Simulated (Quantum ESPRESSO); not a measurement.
# Mn3InC: orders under biaxial strain

Aim: follow moments and order energies of Mn3InC with biaxial strain.

Calculated with Quantum ESPRESSO 7.5; PBE; plane waves with GBRV 1.5 PBE potentials, no spin-orbit coupling.

## (1) The starting structure

The structure is cubic, space group Pm-3m (No. 221). The conventional cell has a = 3.949 Å, b = 3.949 Å, c = 3.949 Å, α = 90.00°, β = 90.00°, γ = 90.00°. Nearest to Mn lie 2 C at 1.97 Å and 8 Mn at 2.79 Å and 4 In at 2.79 Å. Nearest to In lie 12 Mn at 2.79 Å. C has 6 Mn at 1.97 Å nearest. Farther neighbours are not listed.

As a file:

```cif
data_structure
_symmetry_space_group_name_H-M 'P 1'
_symmetry_Int_Tables_number 1
_cell_length_a 3.9487
_cell_length_b 3.9487
_cell_length_c 3.9487
_cell_angle_alpha 90.000
_cell_angle_beta 90.000
_cell_angle_gamma 90.000
_cell_volume 61.57
loop_
_atom_site_label
_atom_site_type_symbol
_atom_site_fract_x
_atom_site_fract_y
_atom_site_fract_z
_atom_site_occupancy
Mn1 Mn 0.50000 0.00000 0.00000 1
Mn2 Mn 0.00000 0.00000 0.50000 1
Mn3 Mn 0.00000 0.50000 0.00000 1
In4 In 0.50000 0.50000 0.50000 1
C5 C 0.00000 0.00000 0.00000 1
```

The cell comes from Materials Project 2023-11-01, a database of computed structures, and need not be the stable phase.

## (2) Biaxial 0.96, ferro +++

Lengths in the Cartesian xy plane scale by the factor; z is kept. Atoms keep their fractional places. Seeded atoms are those given a starting moment.

pw.in reads:

```
&CONTROL
  calculation = 'scf'
  prefix = 'pwscf'
  outdir = './tmp'
  pseudo_dir = './pseudo'
  disk_io = 'nowf'
  tprnfor = .true.
  tstress = .true.
/
&SYSTEM
  ibrav = 0
  nat = 5
  ntyp = 3
  ecutwfc = 40
  ecutrho = 280
  nbnd = 46
  occupations = 'smearing'
  smearing = 'fd'
  degauss = 0.00367493
  nspin = 2
  starting_magnetization(1) = 0.2333
  starting_magnetization(2) = 0
  starting_magnetization(3) = 0
/
&ELECTRONS
  conv_thr = 1d-08
  electron_maxstep = 150
  mixing_beta = 0.3
/
ATOMIC_SPECIES
Mn     54.9380 mn_pbe_v1.5.uspp.F.UPF
In    114.8180 in_pbe_v1.4.uspp.F.UPF
C      12.0110 c_pbe_v1.2.uspp.F.UPF
CELL_PARAMETERS angstrom
   3.7907184000    0.0000000000    0.0000000000
   0.0000000000    3.7907184000    0.0000000000
   0.0000000000    0.0000000000    3.9486650000
ATOMIC_POSITIONS crystal
Mn      0.5000000000    0.0000000000    0.0000000000
Mn      0.0000000000    0.0000000000    0.5000000000
Mn      0.0000000000    0.5000000000    0.0000000000
In      0.5000000000    0.5000000000    0.5000000000
C       0.0000000000    0.0000000000    0.0000000000
K_POINTS automatic
8 8 8 0 0 0
```

Started as:

```sh
> OMP_NUM_THREADS=1 mpirun -n 2 pw.x -nk 2 -in pw.in > pw.out
```

The log of the run:

```text
Program PWSCF v.7.5 starts

     Message from routine setup:
     using ibrav=0 with symmetry is DISCOURAGED, use correct ibrav instead

     K-points division:     npool     =       2
     Subspace diagonalization in iterative solution of the eigenvalue problem:

     bravais-lattice index     =            0
     lattice parameter (alat)  =       7.1634  a.u.
     unit-cell volume          =     382.9040 (a.u.)^3
     number of atoms/cell      =            5
     number of atomic types    =            3
     number of electrons       =        62.00
     number of Kohn-Sham states=           46
     kinetic-energy cutoff     =      40.0000  Ry
     charge density cutoff     =     280.0000  Ry
     scf convergence threshold =      1.0E-08
     mixing beta               =       0.3000
     number of iterations used =            8  plain     mixing
     Exchange-correlation= SLA  PW   PBE  PBE
                           (   1   4   3   4   0   0   0)

     celldm(1)=   7.163420  celldm(2)=   0.000000  celldm(3)=   0.000000
     celldm(4)=   0.000000  celldm(5)=   0.000000  celldm(6)=   0.000000

     crystal axes: (cart. coord. in units of alat)
               a(1) = (   1.000000   0.000000   0.000000 )
               a(2) = (   0.000000   1.000000   0.000000 )
               a(3) = (   0.000000   0.000000   1.041667 )

     reciprocal axes: (cart. coord. in units 2 pi/alat)
               b(1) = (  1.000000  0.000000  0.000000 )
               b(2) = (  0.000000  1.000000  0.000000 )
               b(3) = (  0.000000  0.000000  0.960000 )

     PseudoPot. # 1 for Mn read from file:
     mn_pbe_v1.5.uspp.F.UPF
     Pseudo is Ultrasoft + core correction, Zval = 15.0

     PseudoPot. # 2 for In read from file:
     in_pbe_v1.4.uspp.F.UPF
     Pseudo is Ultrasoft + core correction, Zval = 13.0

     PseudoPot. # 3 for C  read from file:
     c_pbe_v1.2.uspp.F.UPF
     Pseudo is Ultrasoft + core correction, Zval =  4.0

     atomic species   valence    mass     pseudopotential
     Mn               15.00    54.93800     Mn( 1.00)
     In               13.00   114.81800     In( 1.00)
     C                 4.00    12.01100     C ( 1.00)

     Starting magnetic structure
     atomic species   magnetization
     Mn              0.233
     In              0.000
     C               0.000

     16 Sym. Ops., with inversion, found

   Cartesian axes

     site n.     atom                  positions (alat units)
         1        Mn     tau(   1) = (   0.5000000   0.0000000   0.0000000  )
         2        Mn     tau(   2) = (   0.0000000   0.0000000   0.5208333  )
         3        Mn     tau(   3) = (   0.0000000   0.5000000   0.0000000  )
         4        In     tau(   4) = (   0.5000000   0.5000000   0.5208333  )
         5        C      tau(   5) = (   0.0000000   0.0000000   0.0000000  )

     number of k points=    75  Fermi-Dirac smearing, width (Ry)=  0.0037
                       cart. coord. in units 2pi/alat
        k(    1) = (   0.0000000   0.0000000   0.0000000), wk =   0.0019531
        k(    2) = (   0.0000000   0.0000000   0.1200000), wk =   0.0039062
        k(    3) = (   0.0000000   0.0000000   0.2400000), wk =   0.0039062
        k(    4) = (   0.0000000   0.0000000   0.3600000), wk =   0.0039062
        k(    5) = (   0.0000000   0.0000000  -0.4800000), wk =   0.0019531
        [... 70 further k-points ...]

     Dense  grid:    30263 G-vectors     FFT dimensions: (  40,  40,  40)

     Smooth grid:    13063 G-vectors     FFT dimensions: (  30,  30,  32)

     Check: negative core charge=   -0.000049
     Generating pointlists ...
     new r_m :   0.2063 (alat units)  1.4775 (a.u.) for type    1
     new r_m :   0.2917 (alat units)  2.0894 (a.u.) for type    2
     new r_m :   0.2063 (alat units)  1.4775 (a.u.) for type    3

     Initial potential from superposition of free atoms

     starting charge      58.9997, renormalised to      62.0000
     Starting wfcs are   52 randomized atomic wfcs

     Self-consistent Calculation

     iteration #  1     ecut=    40.00 Ry     beta= 0.30
     Davidson diagonalization with overlap
     ethr =  1.00E-02,  avg # of iterations =  3.9

     total energy              =    -776.13787488 Ry
     estimated scf accuracy    <      11.15767859 Ry

     total magnetization       =     4.02 Bohr mag/cell
     absolute magnetization    =     4.45 Bohr mag/cell

     iteration #  2     ecut=    40.00 Ry     beta= 0.30
     Davidson diagonalization with overlap
     ethr =  1.00E-02,  avg # of iterations =  2.6

     total energy              =    -778.27095508 Ry
     estimated scf accuracy    <       1.58911286 Ry

     total magnetization       =     6.76 Bohr mag/cell
     absolute magnetization    =     7.39 Bohr mag/cell

     [... further iterations left out ...]

     iteration # 21     ecut=    40.00 Ry     beta= 0.30
     Davidson diagonalization with overlap
     ethr =  3.81E-10,  avg # of iterations =  2.3

     total energy              =    -778.56974281 Ry
     estimated scf accuracy    <       0.00000011 Ry

     total magnetization       =     4.49 Bohr mag/cell
     absolute magnetization    =     5.00 Bohr mag/cell

     iteration # 22     ecut=    40.00 Ry     beta= 0.30
     Davidson diagonalization with overlap
     ethr =  1.70E-10,  avg # of iterations =  2.6

     Magnetic moment per site  (integrated on atomic sphere of radius R)
     atom   1 (R=0.206)  charge= 11.8912  magn=  1.3055
     atom   2 (R=0.206)  charge= 11.8839  magn=  1.4174
     atom   3 (R=0.206)  charge= 11.8912  magn=  1.3055
     atom   4 (R=0.292)  charge= 10.8558  magn= -0.0461
     atom   5 (R=0.206)  charge=  2.9733  magn= -0.1171

     End of self-consistent calculation

     Number of k-points >= 100: set verbosity='high' to print the bands.

     the Fermi energy is    17.9337 ev

!    total energy              =    -778.56974326 Ry
     estimated scf accuracy    <          3.8E-09 Ry
     smearing contrib. (-TS)   =      -0.00276203 Ry
     internal energy E=F+TS    =    -778.56698122 Ry

     The total energy is F=E-TS. E is the sum of the following terms:
     one-electron contribution =    -292.44832198 Ry
     hartree contribution      =     189.71872183 Ry
     xc contribution           =    -121.49118255 Ry
     ewald contribution        =    -554.34619852 Ry

     total magnetization       =     4.48 Bohr mag/cell
     absolute magnetization    =     4.99 Bohr mag/cell

     convergence has been achieved in  22 iterations

     Forces acting on atoms (cartesian axes, Ry/au):

     atom    1 type  1   force =     0.00000000    0.00000000    0.00000000
     atom    2 type  1   force =     0.00000000    0.00000000    0.00000000
     atom    3 type  1   force =     0.00000000    0.00000000    0.00000000
     atom    4 type  2   force =     0.00000000    0.00000000    0.00000000
     atom    5 type  3   force =     0.00000000    0.00000000    0.00000000

     Total force =     0.000000     Total SCF correction =     0.000000

     Computing stress (Cartesian axis) and pressure

          total   stress  (Ry/bohr**3)                   (kbar)     P=      117.87
   0.00106822   0.00000000   0.00000000          157.14        0.00        0.00
   0.00000000   0.00106822   0.00000000            0.00      157.14        0.00
   0.00000000   0.00000000   0.00026727            0.00        0.00       39.32

=------------------------------------------------------------------------------=
   JOB DONE.
=------------------------------------------------------------------------------=
```

It took 2.2 min on 2 MPI ranks of Intel Xeon Platinum 8488C (Sapphire Rapids), shared host; peak memory 0.43 GiB; 4.5 min of CPU time.

Spin moment in the atom's sphere by atom:

```
atom  spin moment in the atom's sphere (μB)
 Mn1                                   1.31
 Mn2                                   1.42
 Mn3                                   1.31
 In4                                  -0.05
  C5                                  -0.12
```

Read from the output:

```
smearing term TS       : 0.03758 eV
pressure               : 11.79 GPa
magnetization          : 4.484 μB
absolute magnetization : 4.993 μB
final state            : ferromagnetic
```

## (3) Biaxial 0.96, ferri ++-

pw.in, as its differences from that of step 2:

```diff
@@ -12,6 +12,6 @@
   nat = 5
-  ntyp = 3
+  ntyp = 4
   ecutwfc = 40
   ecutrho = 280
-  nbnd = 46
+  nbnd = 43
   occupations = 'smearing'
@@ -21,4 +21,5 @@
   starting_magnetization(1) = 0.2333
-  starting_magnetization(2) = 0
+  starting_magnetization(2) = -0.2333
   starting_magnetization(3) = 0
+  starting_magnetization(4) = 0
 /
@@ -30,3 +31,4 @@
 ATOMIC_SPECIES
-Mn     54.9380 mn_pbe_v1.5.uspp.F.UPF
+Mn1    54.9380 mn_pbe_v1.5.uspp.F.UPF
+Mn2    54.9380 mn_pbe_v1.5.uspp.F.UPF
 In    114.8180 in_pbe_v1.4.uspp.F.UPF
@@ -38,5 +40,5 @@
 ATOMIC_POSITIONS crystal
-Mn      0.5000000000    0.0000000000    0.0000000000
-Mn      0.0000000000    0.0000000000    0.5000000000
-Mn      0.0000000000    0.5000000000    0.0000000000
+Mn1     0.5000000000    0.0000000000    0.0000000000
+Mn1     0.0000000000    0.0000000000    0.5000000000
+Mn2     0.0000000000    0.5000000000    0.0000000000
 In      0.5000000000    0.5000000000    0.5000000000
```

The log of the run:

```text
     [... lines left out ...]
Program PWSCF v.7.5 starts
     [... lines left out ...]
     number of atoms/cell      =            5
     [... lines left out ...]
     number of electrons       =        62.00
     number of Kohn-Sham states=           43
     kinetic-energy cutoff     =      40.0000  Ry
     charge density cutoff     =     280.0000  Ry
     scf convergence threshold =      1.0E-08
     [... lines left out ...]
      8 Sym. Ops., with inversion, found
     [... lines left out ...]
     number of k points=   125  Fermi-Dirac smearing, width (Ry)=  0.0037
     [... lines left out ...]
     iteration # 48     ecut=    40.00 Ry     beta= 0.30
     [... lines left out ...]
[key lines of the parts left out:]
total energy              =    -778.55710971 Ry
total magnetization       =     0.56 Bohr mag/cell
```

Elapsed: 8 min, on 2 MPI ranks; peak memory 0.53 GiB.

Residual by cycle:

cycle, log10 residual and a bar from the least value:
```
        1        2.2 ##############################
        5        0.4 #######################
        9       -1.6 ###############
       14       -3.6 #######
       18       -4.2 ####
       22       -4.8 ##
       26       -5.0 #
       30       -5.0 #
       34       -5.2 
       39       -5.2 
       43       -5.2 
       47       -4.9 #
```

The run was cut off at its time limit.

After 47 cycles the residual stands at 1.3e-5.

## (4) Biaxial 0.96, no spin polarisation

pw.in reads:

```
&CONTROL
  calculation = 'scf'
  prefix = 'pwscf'
  outdir = './tmp'
  pseudo_dir = './pseudo'
  disk_io = 'nowf'
  tprnfor = .true.
  tstress = .true.
/
&SYSTEM
  ibrav = 0
  nat = 5
  ntyp = 3
  ecutwfc = 40
  ecutrho = 280
  nbnd = 41
  occupations = 'smearing'
  smearing = 'fd'
  degauss = 0.00367493
/
&ELECTRONS
  conv_thr = 1d-08
  electron_maxstep = 150
  mixing_beta = 0.3
/
ATOMIC_SPECIES
Mn     54.9380 mn_pbe_v1.5.uspp.F.UPF
In    114.8180 in_pbe_v1.4.uspp.F.UPF
C      12.0110 c_pbe_v1.2.uspp.F.UPF
CELL_PARAMETERS angstrom
   3.7907184000    0.0000000000    0.0000000000
   0.0000000000    3.7907184000    0.0000000000
   0.0000000000    0.0000000000    3.9486650000
ATOMIC_POSITIONS crystal
Mn      0.5000000000    0.0000000000    0.0000000000
Mn      0.0000000000    0.0000000000    0.5000000000
Mn      0.0000000000    0.5000000000    0.0000000000
In      0.5000000000    0.5000000000    0.5000000000
C       0.0000000000    0.0000000000    0.0000000000
K_POINTS automatic
8 8 8 0 0 0
```

The log of the run:

```text
     [... lines left out ...]
Program PWSCF v.7.5 starts
     [... lines left out ...]
     number of atoms/cell      =            5
     [... lines left out ...]
     number of electrons       =        62.00
     number of Kohn-Sham states=           41
     kinetic-energy cutoff     =      40.0000  Ry
     charge density cutoff     =     280.0000  Ry
     scf convergence threshold =      1.0E-08
     [... lines left out ...]
     16 Sym. Ops., with inversion, found
     [... lines left out ...]
     number of k points=    75  Fermi-Dirac smearing, width (Ry)=  0.0037
     [... lines left out ...]
     iteration # 14     ecut=    40.00 Ry     beta= 0.30
     [... lines left out ...]
     the Fermi energy is    17.7701 ev
!    total energy              =    -778.52876447 Ry
     estimated scf accuracy    <          6.1E-09 Ry
     smearing contrib. (-TS)   =      -0.00640797 Ry
     [... lines left out ...]
     convergence has been achieved in  14 iterations
     [... lines left out ...]
     Total force =     0.000000     Total SCF correction =     0.000000
     [... lines left out ...]
          total   stress  (Ry/bohr**3)                   (kbar)     P=       61.74
     [... lines left out ...]
```

The job ended after 44 s (2 MPI ranks; peak memory 0.32 GiB).

Read from the output:

```yaml
smearing_term_ts: 0.08718 eV
pressure: 6.174 GPa
final_state: non-magnetic (no spin polarisation)
```

## (5) Biaxial 1.02, no spin polarisation

pw.in, as its differences from that of step 4:

```diff
@@ -30,4 +30,4 @@
 CELL_PARAMETERS angstrom
-   3.7907184000    0.0000000000    0.0000000000
-   0.0000000000    3.7907184000    0.0000000000
+   4.0276383000    0.0000000000    0.0000000000
+   0.0000000000    4.0276383000    0.0000000000
    0.0000000000    0.0000000000    3.9486650000
```

The log of the run:

```text
     [... lines left out ...]
Program PWSCF v.7.5 starts
     [... lines left out ...]
     number of atoms/cell      =            5
     [... lines left out ...]
     number of electrons       =        62.00
     number of Kohn-Sham states=           41
     kinetic-energy cutoff     =      40.0000  Ry
     charge density cutoff     =     280.0000  Ry
     scf convergence threshold =      1.0E-08
     [... lines left out ...]
     16 Sym. Ops., with inversion, found
     [... lines left out ...]
     number of k points=    75  Fermi-Dirac smearing, width (Ry)=  0.0037
     [... lines left out ...]
     iteration # 14     ecut=    40.00 Ry     beta= 0.30
     [... lines left out ...]
     the Fermi energy is    15.3257 ev
!    total energy              =    -778.51042956 Ry
     estimated scf accuracy    <          8.2E-10 Ry
     smearing contrib. (-TS)   =      -0.00735950 Ry
     [... lines left out ...]
     convergence has been achieved in  14 iterations
     [... lines left out ...]
     Total force =     0.000000     Total SCF correction =     0.000000
     [... lines left out ...]
          total   stress  (Ry/bohr**3)                   (kbar)     P=     -174.89
     [... lines left out ...]
```

Wall time 42 s (2 MPI ranks); peak memory 0.27 GiB; 84 s of CPU time.

This step gave:

```yaml
smearing_term_ts: 0.1001 eV
pressure: -17.49 GPa
final_state: non-magnetic (no spin polarisation)
```

## (6) The series

The runs not shown differ from these in the moved quantity alone.

Ferrimagnetic means that a moment over 0.15 μB on a transition or rare-earth metal, induced ones included, opposes the net moment. Final states:

```
biaxial      ferro +++      ferri ++-  no spin polarisation
   0.96  ferromagnetic              -          non-magnetic
   0.98  ferromagnetic  ferrimagnetic          non-magnetic
      1  ferromagnetic  ferrimagnetic          non-magnetic
   1.02  ferromagnetic              -          non-magnetic
   1.04  ferromagnetic              -                     -
```

The largest site moment by biaxial:

| biaxial (factor) | ferro +++ (μB) | ferri ++- (μB) |
| --- | --- | --- |
| 0.9600 | 1.42 | - |
| 0.9800 | 1.77 | 1.98 |
| 1.0000 | 1.87 | 2.21 |
| 1.0200 | 2.14 | - |
| 1.0400 | 2.55 | - |

The energy less that of the parallel start by biaxial; values in meV a seeded atom:

| biaxial (factor) | ferri ++- | no spin polarisation |
| --- | --- | --- |
| 0.9600 | - | 186 |
| 0.9800 | 44.5 | 214 |
| 1.0000 | 40.2 | 258 |
| 1.0200 | - | 316 |
| 1.0400 | - | - |

Energy over the lowest against biaxial; values in meV an atom:

```
biaxial (factor)  ferro +++  ferri ++-  no spin polarisation
          0.9600       39.5          -                   151
          0.9800       8.08       34.8                   136
          1.0000          0       24.1                   155
          1.0200       11.5          -                   201
          1.0400       26.3          -                     -
```

## (7) Outcome

```yaml
moment_parallel_start: 1.42 to 2.55 μB
states_met_from_these_starts: ferrimagnetic and ferromagnetic
```

What this shows: The moment of the parallel start goes from 1.42 μB at 0.96 to 2.55 μB at 1.04. The net moment of the cell goes from 4.48 to 7.97 μB. The radius of the spheres follows the nearest distance, so part of the change of the site moments is the spheres'. The largest moment of the start ferri ++- lies between 1.98 and 2.21 μB. Dashes mark runs that did not finish or were not started for lack of time. The start ferri ++- lies over the parallel one at every finished point, by 40.2 to 44.5 meV a seeded atom.

[Logs and program files are shortened in this print: banners, set-up blocks, solver, clock and traceback lines can be left out without a mark of their own.]

[Logs are printed without paths, hosts, clocks, repeated set-up lines and the standing remarks that a program may print on its own settings, such as how far it seeks lower states.]

[Hosts, paths, dates, database ids (printed as entryN), source tags and the programs' standing remarks are cut or masked in the printed files.]

[Where a cell is said to come from a database of computed structures, the database is the Materials Project.]
